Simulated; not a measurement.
## Decaying states in the gap of KHO

Wanted: the complex bands of KHO across its gap.

Calculated with an electronic-structure code; PBE DFT, plane waves, PAW files, in the first sound run; inputs show where later runs differ.

**1. The structure**

It takes space group P2_1 (No. 4, monoclinic). Conventional cell: a = 3.909 Å, b = 3.977 Å, c = 5.507 Å, α = 90.00°, β = 109.97°, γ = 90.00°. Nearest to K lie 4 H at 2.64 to 2.73 Å and 7 O at 2.67 to 3.24 Å. Nearest to H lie 2 O at 0.98 to 1.94 Å and 2 H at 2.10 Å and 4 K at 2.64 to 2.73 Å. O has 3 H at 0.98 to 2.98 Å and 7 K at 2.67 to 3.24 Å nearest. Farther neighbours and most contacts between anions are not listed.

**2. The bulk crystal and its band edges**

The energy window and the wavevectors of the next steps follow from the band edges, so these are searched first, off the mesh as well.

The input, input.yaml:

```yaml
crystal:
  lattice:
    - [3.909196791, 0.0, 0.0]
    - [0.0, 3.9774636, 0.0]
    - [-1.8812912446, 0.0, 5.1759586486]
  atoms:
    - { symbol: K, position: [0.14280099, 0.24170448, 0.27803776] }
    - { symbol: K, position: [0.85719901, 0.74170448, 0.72196224] }
    - { symbol: H, position: [0.46660881, 0.09838527, 0.93624027] }
    - { symbol: H, position: [0.53339119, 0.59838527, 0.06375973] }
    - { symbol: O, position: [0.38612037, 0.26048825, 0.79434111] }
    - { symbol: O, position: [0.61387963, 0.76048825, 0.20565889] }
kpoints:
  mp_grid: { grid: [6, 6, 5] }
  band_path: { path: [VBM, CBM], npoints: 30 }
scf:
  occupations: { method: fixed }
hamiltonian:
  xc: pbe
output:
  eigenvalues: true
```

Started as:

```bash
> dft run input.yaml --threads 2 --pin off --max-ram 4096MiB --backend cpu --events-out ev --progress --plain --runs-dir out
```

Numbers of over 12 decimals in the logs are rounded to 6 here.

What it wrote:

```text
Engine: dft, x86_64-unknown-linux-gnu
Pseudopotentials: kind: paw
Pseudopotential: K, paw, valence charge 9, recommended cutoff 420 eV (normal), K.paw
Pseudopotential: H, paw, valence charge 1, recommended cutoff 420 eV (normal), H.paw
Pseudopotential: O, paw, valence charge 6, recommended cutoff 420 eV (normal), O.paw
Functional definition: PBE
  parameter kappa = 0.804
  parameter beta = 0.066725
  exchange = pbe_x(kappa = kappa, mu = beta*pi^2/3)
  correlation = pbe_c(beta = beta)
Crystal: 6 atoms, lattice volume = 80.479 Å³
Basis set: ecut = 420 eV, 1605 PW (Γ)
Bands: 22, of which v1, the nominal top of the filled ones, is band 16 counted from 1 (15 counted from 0)
Symmetry: 2 space group operations
Space group: P21 (ITA 4), of the structure as read, at distance tolerance 4.3e-5 Å
k-points: 64 of 180 (time reversal used)
Non-local potential: K, projectors of the file, l = 0: 3, l = 1: 2, l = 2: 2
Non-local potential: H, projectors of the file, l = 0: 2, l = 1: 1
Non-local potential: O, projectors of the file, l = 0: 2, l = 1: 2, l = 2: 1
PAW form: soft (Blöchl's): semilocal exchange-correlation on the pseudo side does not see the compensation charge
PAW one-centre angular grid: K, 110 points (default); XC on 64 Gauss nodes
PAW one-centre angular grid: H, 110 points (default); XC on 64 Gauss nodes
PAW one-centre angular grid: O, 110 points (default); XC on 64 Gauss nodes
Initial density: superposition of atomic densities (neutral atoms: chi_scale 0, normalization atom), corrected by the library's trained network
Initial wavefunctions: pseudopotential atomic-orbital guess
Functional: x = pbe(κ = 0.804, μ = 0.219515), c = pbe(β = 0.066725)
SCF iter   1: F=—  HF=-4245.153110 eV  |F-HF|=—  |Δ(HF+E_count)|=         —  Δρ=1.34e-3  dr2=8.68e-4  ethr=1.77e-3  ⟨swp⟩=4.5  Hψ=6291  notcnv=0  defer=236
preconditioner: auto → none  [insulator: Δε(μ)=4.010 eV  Ē_g=15.892 eV  n_scr=16 (ndim 8)  ℏωp=21.9 eV  f_vac=0.053  ε∞_Penn≈2.9]
SCF iter   2: F=—  HF=-4245.151614 eV  |F-HF|=—  |Δ(HF+E_count)|=   1.50e-3  Δρ=6.67e-4  dr2=1.37e-4  ethr=2.71e-6  ⟨swp⟩=3.4  Hψ=3461  notcnv=0  defer=256
SCF iter   3: F=—  HF=-4245.151401 eV  |F-HF|=—  |Δ(HF+E_count)|=   2.13e-4  Δρ=3.63e-4  dr2=5.11e-5  ethr=4.28e-7  ⟨swp⟩=2.0  Hψ=2325  notcnv=0  defer=256
SCF iter   4: F=—  HF=-4245.151419 eV  |F-HF|=—  |Δ(HF+E_count)|=   1.81e-5  Δρ=1.18e-4  dr2=6.90e-6  ethr=1.60e-7  ⟨swp⟩=2.0  Hψ=2322  notcnv=0  defer=200
SCF iter   5: F=—  HF=-4245.151422 eV  |F-HF|=—  |Δ(HF+E_count)|=   3.42e-6  Δρ=2.34e-5  dr2=1.83e-7  ethr=2.16e-8  ⟨swp⟩=3.0  Hψ=2526  notcnv=0  defer=252
SCF iter   6: F=-4245.151423 eV  HF=-4245.151423 eV  |F-HF|=2.87e-8  |Δ(HF+E_count)|=   4.51e-7  Δρ=6.86e-6  dr2=2.46e-8  ethr=3.13e-10  ⟨swp⟩=8.9  Hψ=6916  notcnv=0
SCF 1 converged in 6 iterations: F = -4245.151423 eV  dr2 = 2.46e-8
  greatest PAW one-centre occupation: 0.988 electrons in one spin orbital (limit 2), on the K atom at site 1 (counted from 0), in its partial waves of l = 0
NSCF: frozen V_eff on 80 k-points
NSCF: frozen V_eff on 80 k-points
[...]
SCF converged after 6 iterations
Free energy (F): -4245.151423 eV
Harris-Foulkes:  -4245.151423 eV  (|F-HF|=2.87e-8)
Internal energy: -4245.151423 eV  (E = F + TS)
E sigma→0 (E₀):  -4245.151423 eV
Fermi energy:    3.545666 eV
--- Per-component energies (eV) ---
  E_band       = -228.113983
  E_kinetic    = 890.519165
  E_local      = -1798.357870  (includes V_loc(G=0)·N_el)
  E_nonlocal   = 124.898158
  E_hartree    = 615.162576
  E_xc         = -438.555229
  E_vxc        = -544.757328  (∫ρ·V_xc dr)
  E_paw        = -1881.128849  (= ΣΔE_a)
  E_vpaw       = -130.745100  (= ΣTr[D̂ρ^β])
  E_aug_tail   = 0.002398  (compensation charges beyond the density's cutoff)
  E_ewald      = -1757.691772
  E_smearing   = -0.000000  (= −TS)
  E_closure    = 0.000000  (closes the sum)
  Σ components = -4245.151423   (vs F -4245.151423, Δ=0.00e0)
--- Band table (eV; the first three rows and the last of 64) ---
  k-point 0: bands = [... 12 lower, 3.0393, 3.0926, 3.2604, 3.5244, 7.5463, 9.6258, 11.0131, 11.1949, ... 2 higher]
  k-point 1: bands = [... 12 lower, 2.9841, 3.0671, 3.2425, 3.5328, 8.0008, 9.6470, 10.9541, 11.1249, ... 2 higher]
  k-point 2: bands = [... 12 lower, 2.8565, 3.1088, 3.2084, 3.5457, 9.0452, 9.5365, 10.1779, 11.2064, ... 2 higher]
  k-point 63: bands = [... 12 lower, 2.9532, 2.9532, 3.1362, 3.1362, 10.0958, 10.0958, 11.5521, 11.5521, ... 2 higher]
```

Wall time 20 s (2 threads of Intel Xeon 6975P-C (Granite Rapids), shared host); peak memory 0.45 GiB; 35 s of CPU time.

In the SCF lines HF is the Harris–Foulkes energy and dr2 the Hartree energy of the density residual, in eV; the loop may stop once dr2 is under the threshold and the program's other checks hold. Hψ counts applications of the Hamiltonian.

Numbers from this step:

```
free energy         : -4245.1514 eV
Fermi energy        : 3.546 eV
gap on the k-mesh   : 4.001 eV
gap on path         : 3.999 eV, by band count; negative where bands overlap
direct gap on path  : 4.022 eV
edge places on path : 0, 0.6070 1/A along the path
```

The electronic bands at the labelled points (eV, zero at the Fermi level (highest filled level under fixed occupations); v1 is the highest filled band, c1 the lowest empty one):

```
  point     v4     v3     v2     v1    c1    c2    c3    c4
    VBM  -0.71  -0.43  -0.34   0.00  5.95  6.02  6.15  7.75
halfway  -0.60  -0.47  -0.31  -0.01  4.68  6.09  7.36  7.44
    CBM  -0.51  -0.45  -0.29  -0.02  4.00  6.08  7.47  7.65
```

The searched edges give 4.00 eV, against 4.00 eV on the mesh.

**3. Decaying states in the gap**

This step: PBE DFT, plane waves, PAW files; complex bands by layer matching along the plane's normal.

The same crystal is laid in a cell whose first two vectors span the (100) plane (indices of the standard conventional cell, whose axes can be ordered otherwise than in the bulk input). At fixed energy and wavevector in the plane the solver finds all kz, real and complex. A few wavevectors are listed, (0, 0), (0, -0.5) and (0.5, 0) in units of the plane's reciprocal vectors; the slowest state needn't be among them.

The input, input.yaml:

```yaml
crystal:
  lattice:
    - [3.9774636, 0.0, 0.0]
    - [0.0, 5.5072501922, 0.0]
    - [0.0, 1.3353919723, 3.6740369937]
  atoms:
    - { symbol: K, position: [0.75829552, 0.72196224, 0.14280099] }
    - { symbol: K, position: [0.25829552, 0.27803776, 0.85719901] }
    - { symbol: H, position: [0.90161473, 0.06375973, 0.46660881] }
    - { symbol: H, position: [0.40161473, 0.93624027, 0.53339119] }
    - { symbol: O, position: [0.73951175, 0.20565889, 0.38612037] }
    - { symbol: O, position: [0.23951175, 0.79434111, 0.61387963] }
kpoints:
  mp_grid: { grid: [6, 5, 6] }
scf:
  occupations: { method: fixed }
hamiltonian:
  xc: pbe
output:
  eigenvalues: true
  transmission:
    leads: [[0, 0]]
    kpoints: [[0.0, 0.0], [0.0, -0.5], [0.5, 0.0]]
    e_range: [-1.0, 5.0]
    de: 0.1
```

What it wrote:

```text
[...]
Crystal: 6 atoms, lattice volume = 80.479 Å³
Basis set: ecut = 420 eV, 1605 PW (Γ)
Bands: 22, of which v1, the nominal top of the filled ones, is band 16 counted from 1 (15 counted from 0)
Symmetry: 2 space group operations
[...]
k-points: 64 of 180 (time reversal used)
[...]
SCF iter   1: F=—  HF=-4245.153057 eV  |F-HF|=—  |Δ(HF+E_count)|=         —  Δρ=1.34e-3  dr2=8.73e-4  ethr=1.77e-3  ⟨swp⟩=4.5  Hψ=6296  notcnv=0  defer=232
[...]
SCF iter   6: F=-4245.151423 eV  HF=-4245.151423 eV  |F-HF|=2.58e-8  |Δ(HF+E_count)|=   4.48e-7  Δρ=6.86e-6  dr2=2.54e-8  ethr=3.13e-10  ⟨swp⟩=9.0  Hψ=6949  notcnv=0
SCF 1 converged in 6 iterations: F = -4245.151423 eV  dr2 = 2.54e-8
[...]
transmission: 5 of 15 steps passed
transmission: 10 of 15 steps passed
transmission: 15 of 15 steps passed
SCF converged after 6 iterations
Free energy (F): -4245.151423 eV
[...]
Internal energy: -4245.151423 eV  (E = F + TS)
E sigma→0 (E₀):  -4245.151423 eV
Fermi energy:    3.545671 eV
[...]
--- Band table (eV; the first three rows and the last of 64) ---
  k-point 0: bands = [... 12 lower, 3.0393, 3.0926, 3.2604, 3.5244, 7.5463, 9.6258, 11.0131, 11.1949, ... 2 higher]
  k-point 1: bands = [... 12 lower, 2.7838, 3.0607, 3.2088, 3.3414, 8.1644, 10.0427, 11.2959, 11.3220, ... 2 higher]
  k-point 2: bands = [... 12 lower, 2.3905, 2.9413, 3.0606, 3.1008, 9.5067, 10.7175, 11.4687, 11.7344, ... 2 higher]
  k-point 63: bands = [... 12 lower, 2.9260, 2.9260, 3.0857, 3.0857, 10.3439, 10.3439, 11.4271, 11.4271, ... 2 higher]
--- Transmission ---
  basis      : 195 plane waves across, 5 finite elements along
  points     : 3, as listed
  energies   : 61 from -1.000000 to 5.000000 eV about the Fermi level, 0.100000 eV apart; the leads are filled to 2.000331 eV, and channels, transmission and decay are at 2.000000 eV
  crystal 0  : K2O2H2, at the sites [0, 0], period 3.6740 Å: whole cells are its period
    offset         : up to 0.0000 Å between an atom of the period and one for which it stands
    channels       : 0.000000e0 a spin
    conductance    : none, the energies end too early or step too widely for 300 K: set another output.transmission.e_range or a lower de, or, where they end at an eighth of basis.ecutwfc, a higher one
    slowest decay  : 0.3979 /Å at (0.0000, 0.0000)
```

It took 42 s on 2 threads; peak memory 0.58 GiB; 79 s of CPU time.

This step gave:

```yaml
level_to_which_the_leads_are_filled: 2.000 eV from the Fermi level
decay_constant_at_the_filling_level_zone_centre: 0.3979 Å⁻¹
decay_constant_at_the_filling_level_slowest_listed_point: 0.3979 Å⁻¹
```

K parallel (0, 0); values up to 1.5 1/Å, a degenerate pair printed once or twice; energies at which all values exceed this have no row. Im kz of the slowest decaying states against energy, zero at the highest filled level on the SCF mesh:

```
energy (eV)  decay 1 (Å⁻¹)  decay 2 (Å⁻¹)  decay 3 (Å⁻¹)  decay 4 (Å⁻¹)
      -1.00          0.323          0.645          0.880          0.964
      -0.80          0.151          0.535          0.720          0.956
      -0.50         0.0458          0.935           1.08           1.16
      -0.30          0.189          0.596          0.908           1.09
       0.00         0.0922          0.318          0.495          0.864
       0.20          0.275          0.350          0.605          0.904
       0.40          0.360          0.374          0.676          0.933
       0.70          0.397          0.440          0.746          0.942
       0.90          0.407          0.477          0.778          0.936
       1.20          0.413          0.517          0.808          0.926
       1.40          0.414          0.536          0.819          0.920
       1.60          0.411          0.552          0.824          0.916
       1.90          0.402          0.568          0.825          0.910
       2.10          0.393          0.574          0.821          0.906
       2.40          0.374          0.580          0.813          0.900
       2.60          0.358          0.580          0.806          0.895
       2.80          0.338          0.578          0.798          0.881
       3.10          0.302          0.571          0.787          0.831
       3.30          0.271          0.563          0.780          0.808
       3.60          0.211          0.547          0.772          0.852
       3.80          0.152          0.534          0.757          0.836
       4.00        0.00683          0.519          0.742          0.819
       4.30          0.492          0.719          0.791          0.887
       4.50          0.470          0.703          0.772          0.871
       4.80          0.432          0.678          0.742          0.845
       5.00          0.403          0.661          0.720          0.826
```

K parallel (0, -0.5); values up to 1.5 1/Å, a degenerate pair printed once or twice; energies at which all values exceed this have no row. Im kz of the slowest decaying states against energy, zero at the highest filled level on the SCF mesh:

```
energy (eV)  decay 1 (Å⁻¹)  decay 2 (Å⁻¹)  decay 3 (Å⁻¹)  decay 4 (Å⁻¹)
      -1.00          0.362          0.679          0.736          0.983
      -0.70          0.134          0.473          0.740          0.964
      -0.40         0.0930          0.578          0.825          0.945
      -0.10          0.305          0.541          0.825          0.846
       0.00          0.338          0.627          0.841          0.894
       0.20          0.258          0.392          0.789          0.921
       0.50          0.377          0.451          0.839          0.923
       0.80          0.445          0.495          0.871          0.923
       1.10          0.490          0.529          0.895          0.916
       1.40          0.522          0.554          0.898          0.916
       1.70          0.548          0.571          0.867          0.937
       2.00          0.575          0.832          0.954          0.960
       2.30          0.585          0.797          0.948          0.966
       2.60          0.592          0.762          0.936          0.972
       2.90          0.594          0.725          0.924          0.948
       3.20          0.594          0.685          0.911          0.915
       3.50          0.587          0.645          0.880          0.897
       3.80          0.572          0.611          0.845          0.884
       4.10          0.548          0.579          0.810          0.869
       4.40          0.516          0.543          0.776          0.854
       4.70          0.477          0.499          0.742          0.839
       5.00          0.426          0.446          0.709          0.823
```

K parallel (0.5, 0); values up to 1.5 1/Å, a degenerate pair printed once or twice; energies at which all values exceed this have no row. Im kz of the slowest decaying states against energy, zero at the highest filled level on the SCF mesh:

```
energy (eV)  decay 1 (Å⁻¹)  decay 2 (Å⁻¹)  decay 3 (Å⁻¹)  decay 4 (Å⁻¹)
      -1.00          0.570           1.01           1.01           1.02
      -0.80          0.404          0.941          0.941          0.971
      -0.50          0.473          0.473          0.958          0.958
      -0.30          0.338          0.756          0.756           1.02
       0.00          0.587          0.850          0.850           1.06
       0.20          0.676          0.876          0.876           1.07
       0.40          0.741          0.891          0.891           1.08
       0.70          0.811          0.902          0.902           1.10
       0.90          0.845          0.845          0.904           1.11
       1.20          0.878          0.903           1.12           1.33
       1.40          0.892          0.899          0.899           1.14
       1.60          0.894          0.894          0.899           1.15
       1.90          0.883          0.901           1.17           1.37
       2.10          0.875          0.898           1.18           1.33
       2.40          0.860          0.888           1.19           1.29
       2.60          0.848          0.879           1.20           1.26
       2.80          0.835          0.868           1.20           1.24
       3.10          0.814          0.848           1.20           1.21
       3.30          0.799          0.833           1.18           1.21
       3.60          0.773          0.808           1.16           1.21
       3.80          0.755          0.790           1.14           1.20
       4.00          0.736          0.770           1.12           1.20
       4.30          0.704          0.738           1.10           1.19
       4.50          0.681          0.715           1.08           1.18
       4.80          0.644          0.676           1.06           1.15
       5.00          0.617          0.647           1.04           1.13
```

At the listed wavevectors the last open channel is at +0.00 eV and the next at +4.10 eV on the grid. At +2.00 eV, the grid energy nearest the filling level (the middle of the gap on the SCF mesh), the slowest state at the listed wavevectors decays with κ = 0.398 Å⁻¹, its amplitude falling by e over 2.5 Å. Through 1 nm of this crystal that state's transmission falls by exp(−2 × 0.398 Å⁻¹ × 10 Å) = 3.5e-4.

**4. Decay over the two-dimensional zone**

The listed points could miss the slowest state, so one energy near mid-gap is solved on a mesh of 12×10.

input.yaml, as its differences from that of step 3:

```diff
@@ -20,6 +20,2 @@
   eigenvalues: true
-  transmission:
-    leads: [[0, 0]]
-    kpoints: [[0.0, 0.0], [0.0, -0.5], [0.5, 0.0]]
-    e_range: [-1.0, 5.0]
-    de: 0.1
+  transmission: { leads: [[0, 0]], kmesh: [12, 10], e_range: [2.0, 2.01], de: 0.05 }
```

What it wrote:

```text
[...]
Crystal: 6 atoms, lattice volume = 80.479 Å³
Basis set: ecut = 420 eV, 1605 PW (Γ)
Bands: 22, of which v1, the nominal top of the filled ones, is band 16 counted from 1 (15 counted from 0)
Symmetry: 2 space group operations
[...]
k-points: 64 of 180 (time reversal used)
[...]
SCF iter   1: F=—  HF=-4245.153057 eV  |F-HF|=—  |Δ(HF+E_count)|=         —  Δρ=1.34e-3  dr2=8.73e-4  ethr=1.77e-3  ⟨swp⟩=4.5  Hψ=6296  notcnv=0  defer=232
[...]
SCF iter   6: F=-4245.151423 eV  HF=-4245.151423 eV  |F-HF|=2.58e-8  |Δ(HF+E_count)|=   4.48e-7  Δρ=6.86e-6  dr2=2.54e-8  ethr=3.13e-10  ⟨swp⟩=9.0  Hψ=6949  notcnv=0
SCF 1 converged in 6 iterations: F = -4245.151423 eV  dr2 = 2.54e-8
[...]
transmission: 40 of 310 steps passed
transmission: 80 of 310 steps passed
[...]
transmission: 310 of 310 steps passed
SCF converged after 6 iterations
Free energy (F): -4245.151423 eV
[...]
Internal energy: -4245.151423 eV  (E = F + TS)
E sigma→0 (E₀):  -4245.151423 eV
Fermi energy:    3.545671 eV
[...]
--- Band table (eV; the first three rows and the last of 64) ---
  k-point 0: bands = [... 12 lower, 3.0393, 3.0926, 3.2604, 3.5244, 7.5463, 9.6258, 11.0131, 11.1949, ... 2 higher]
  k-point 1: bands = [... 12 lower, 2.7838, 3.0607, 3.2088, 3.3414, 8.1644, 10.0427, 11.2959, 11.3220, ... 2 higher]
  k-point 2: bands = [... 12 lower, 2.3905, 2.9413, 3.0606, 3.1008, 9.5067, 10.7175, 11.4687, 11.7344, ... 2 higher]
  k-point 63: bands = [... 12 lower, 2.9260, 2.9260, 3.0857, 3.0857, 10.3439, 10.3439, 11.4271, 11.4271, ... 2 higher]
--- Transmission ---
  basis      : 195 plane waves across, 5 finite elements along
  points     : 62, standing for a mesh of 12 x 10
  energies   : 1 from 2.000000 to 2.000000 eV about the Fermi level; the leads are filled to 2.000331 eV, and channels, transmission and decay are at 2.000000 eV
  crystal 0  : K2O2H2, at the sites [0, 0], period 3.6740 Å: whole cells are its period
[...]
channels       : 0.000000e0 a spin
    conductance    : none, crystal 0 has no channel at the energies, or these end too early or step too widely for 300 K: set another output.transmission.e_range or a lower de, or, where they end at an eighth of basis.ecutwfc, a higher one
    slowest decay  : 0.3979 /Å at (0.0000, 0.0000)
```

It took 52 s on 2 threads; peak memory 0.56 GiB; 93 s of CPU time.

Numbers from this step:

| Item | Value |
| --- | --- |
| least decay constant on the mesh | 0.3979 Å⁻¹ |

Slowest decay constant (1/Å; 0 where a channel is open) over k1 and k2. At 2.0000 eV from the Fermi level.

Ten even steps from '_' (0.398) to '@' (0.919):
```
@@%%##**==------==**##%%
%%####**==::::::==**####
%%%%##++--......--++##%%
@@%%##++::______::++##%%
@@%%##++::______::++##%%
@@%%##++::______::++##%%
%%%%##++--......--++##%%
%%####**==::::::==**####
@@%%##**==------==**##%%
@@%%##**==------==**##%%
```
Columns: k1 (b1) from -0.5 to 0.417; rows upwards: k2 (b2) from -0.5 to 0.4.

The least value on the mesh is 0.398 Å⁻¹ at +2.00 eV. At that energy the listed points give about 0.398 Å⁻¹ by interpolation, so the mesh holds no clearly slower state.

(Part 1 of 2 ends here.)

[Logs are printed without paths, hosts, clocks, repeated set-up lines and the standing remarks that a program may print on its own settings, such as how far it seeks lower states.]

[Hosts, paths, dates, database ids (printed as entryN), source tags and the programs' standing remarks are cut or masked in the printed files.]
